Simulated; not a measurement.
# Collinear magnetic orders of EuZn2P2

A self-consistent run ends on one state, which hangs on the start. Several orders of EuZn2P2 are therefore started and their energies compared.

Main program and level: unnamed code; PBE with U = 6 eV on Eu f; plane-wave spin-polarised DFT, collinear, PAW, self-consistent single point; PAW set soft_1.

**Measured values to reproduce.**

For EuZn2P2, trigonal CaAl2Si2-type (oriented single crystal grown from Sn flux, 2 K), “Superexchange Interaction in Insulating EuZn2P2” (2023, arxiv:2307.11924) gives, by SQUID magnetisation isotherm: moment (saturated moment per Eu) 6.8 μB [field-saturated moment (14-24 kOe), not the zero-field ordered moment].

Most raw output is cut from this account.

**1. Starting point**

Symmetry: P-3m1, No. 164, trigonal system. Conventional cell: a = 4.064 Å, b = 4.064 Å, c = 6.911 Å, α = 90.00°, β = 90.00°, γ = 120.00°. Nearest to Eu lie 6 P at 3.00 Å. Nearest to Zn lie 4 P at 2.44 to 2.51 Å. P has 4 Zn at 2.44 to 2.51 Å and 3 Eu at 3.00 Å nearest. Farther neighbours are not listed.

**2. Start 1: ferro +**

The first start has every moment pointing the same way.

input.yaml

```yaml
crystal:
  lattice:
    - [4.0641881185, 0.0, 0.0]
    - [-2.0320940593, 3.5196901564, 0.0]
    - [0.0, 0.0, 6.91072704]
  atoms:
    - { symbol: Eu, position: [0.0, 0.0, 0.0], spin: 7.0 }
    - { symbol: Zn, position: [0.66666667, 0.33333333, 0.36594143] }
    - { symbol: Zn, position: [0.33333333, 0.66666667, 0.63405857] }
    - { symbol: P, position: [0.66666667, 0.33333333, 0.72976618] }
    - { symbol: P, position: [0.33333333, 0.66666667, 0.27023382] }
magnetization:
  spin_polarized: true
kpoints:
  mp_grid: { grid: [10, 10, 6] }
hamiltonian:
  xc: pbe
  hubbard:
    sites: [{ species: Eu, l: f, u_eff: 6.0 }]
    projectors: ortho-atomic
  pseudopotentials: { kind: paw, paw: { folder: soft_1 } }
scf:
  occupations: { method: fermi_dirac, width: 0.05 }
  lower_state_search: "off"
checkpoint:
  write: ground.run
  compress: false
  write_wavefunctions: false
  write_every: 100000
```

Launch:

```sh
$ dft run input.yaml --threads 4 --pin off --max-ram 8192MiB --backend cpu --events-out ev --progress --plain --runs-dir out
```

Elapsed: 12 s, on 4 threads of Arm Neoverse V1, shared host; peak memory 0.72 GiB; 44 s of CPU time.

Site moment by atom:

```
atom  site moment (μB)
 Eu1              6.86
 Zn2              0.00
 Zn3              0.00
  P4             -0.03
  P5             -0.03
```

The run ends ferromagnetic, with moments up to 6.86 μB.

**3. Order 2, typed as antiferro q=(0,1/2,0) +−**

Wavevectors q are in fractions of the reciprocal vectors of the first cell as typed.

Now an order with opposed moments, at the same cutoff and smearing.

The cell is doubled to 10 atoms to hold this order.

input.yaml, the sections that differ from step 2:

```yaml
crystal:
  lattice:
    - [4.0641881185, 0.0, 0.0]
    - [-4.0641881186, 7.0393803128, 0.0]
    - [0.0, 0.0, 6.91072704]
  atoms:
    - { symbol: Eu, position: [0.0, 0.0, 0.0], spin: 7.0 }
    - { symbol: Eu, position: [0.0, 0.5, 0.0], spin: -7.0 }
    - { symbol: Zn, position: [0.66666667, 0.166666665, 0.36594143] }
    - { symbol: Zn, position: [0.66666667, 0.666666665, 0.36594143] }
    - { symbol: Zn, position: [0.33333333, 0.333333335, 0.63405857] }
    - { symbol: Zn, position: [0.33333333, 0.833333335, 0.63405857] }
    - { symbol: P, position: [0.66666667, 0.166666665, 0.72976618] }
    - { symbol: P, position: [0.66666667, 0.666666665, 0.72976618] }
    - { symbol: P, position: [0.33333333, 0.333333335, 0.27023382] }
    - { symbol: P, position: [0.33333333, 0.833333335, 0.27023382] }
kpoints:
  mp_grid: { grid: [10, 5, 6] }
# magnetization, hamiltonian, scf, checkpoint: as in step 2
```

Wall time 39 s (4 threads); peak memory 2.2 GiB; 2.5 min of CPU time.

Site moment by atom:

```
atom  site moment (μB)
 Eu1              6.86
 Eu2             -6.86
 Zn3              0.00
 Zn4              0.00
 Zn5              0.00
 Zn6              0.00
  P7             -0.01
  P8              0.01
  P9              0.01
 P10             -0.01
```

The run ends antiferromagnetic, with moments up to 6.86 μB, 1.19 meV an atom above the first run in free energy.

**4. The states side by side**

Lowest of the starts tried; no proof of the ground state. Ranking, by row:

```
             typed order        final state  order kept  energy over the lowest (meV an atom)  energy (meV a magnetic atom)  largest moment (μB)  net moment (μB a cell)  atoms
                 ferro +      ferromagnetic         yes                                     0                             0                6.863                       7      5
antiferro q=(0,1/2,0) +-  antiferromagnetic         yes                                 1.195                         5.973                 6.86                       0     10
```

**5. Results**

```yaml
lowest_state_found: ferromagnetic (typed ferro +)
largest_site_moment_in_that_state: 6.86 μB
net_moment_a_cell_in_that_state: 7 μB
next_state: antiferromagnetic, 5.97 meV a magnetic atom higher
```

**Reading.** Of the runs that finished, the ferromagnetic state from the start «ferro +» lies lowest, with moments up to 6.86 μB, 6.0 meV a magnetic atom below the next, an antiferromagnetic state. The moments on Eu change by no more than 1 % between the orders, so they keep their size. A coupling run on the lowest state with moments reads a negative rotation (-0.25 meV a cell at q = (0.00, 0.00, -0.50) of its cell, a point of a coarse mesh), so another order, collinear or not, may lie lower; for orders in the ranking the self-consistent energies outweigh this reading.

To bear in mind: Only 2 distinct collinear end states were compared; further patterns, canted and longer-period orders are not in the ranking. Computed site moments are spin alone, and a bulk measurement is set against the net moment of the parallel state; measured ones hold the orbital part as well. The cell is a computed entry of a database, at its computed volume; whether it is the phase that this substance takes at low temperature was not checked, so the results belong to this structure alone. The program's own search for lower states was off in the run that this rests on. The 4f shell is half filled, so it carries no orbital moment to first order.

Comparison with the measured values:

| quantity | measured | PBE with U = 6 eV on Eu f |
| --- | --- | --- |
| moment (net of the parallel state, a Eu) (μB) | 6.8 | 7.00 (+2.9 %) |

Measured values from arxiv:2307.11924 (2023).

How well it matches: The moment is off by +2.9 %. No cell relaxation is part of this session.

[Logs and program files are shortened in this print: banners, set-up blocks, solver, clock and traceback lines can be left out without a mark of their own.]

[Logs are printed without paths, hosts, clocks, repeated set-up lines and the standing remarks that a program may print on its own settings, such as how far it seeks lower states.]

[Hosts, paths, dates, database ids (printed as entryN), source tags and the programs' standing remarks are cut or masked in the printed files.]

[Where a cell is said to come from a database of computed structures, the database is the Materials Project.]
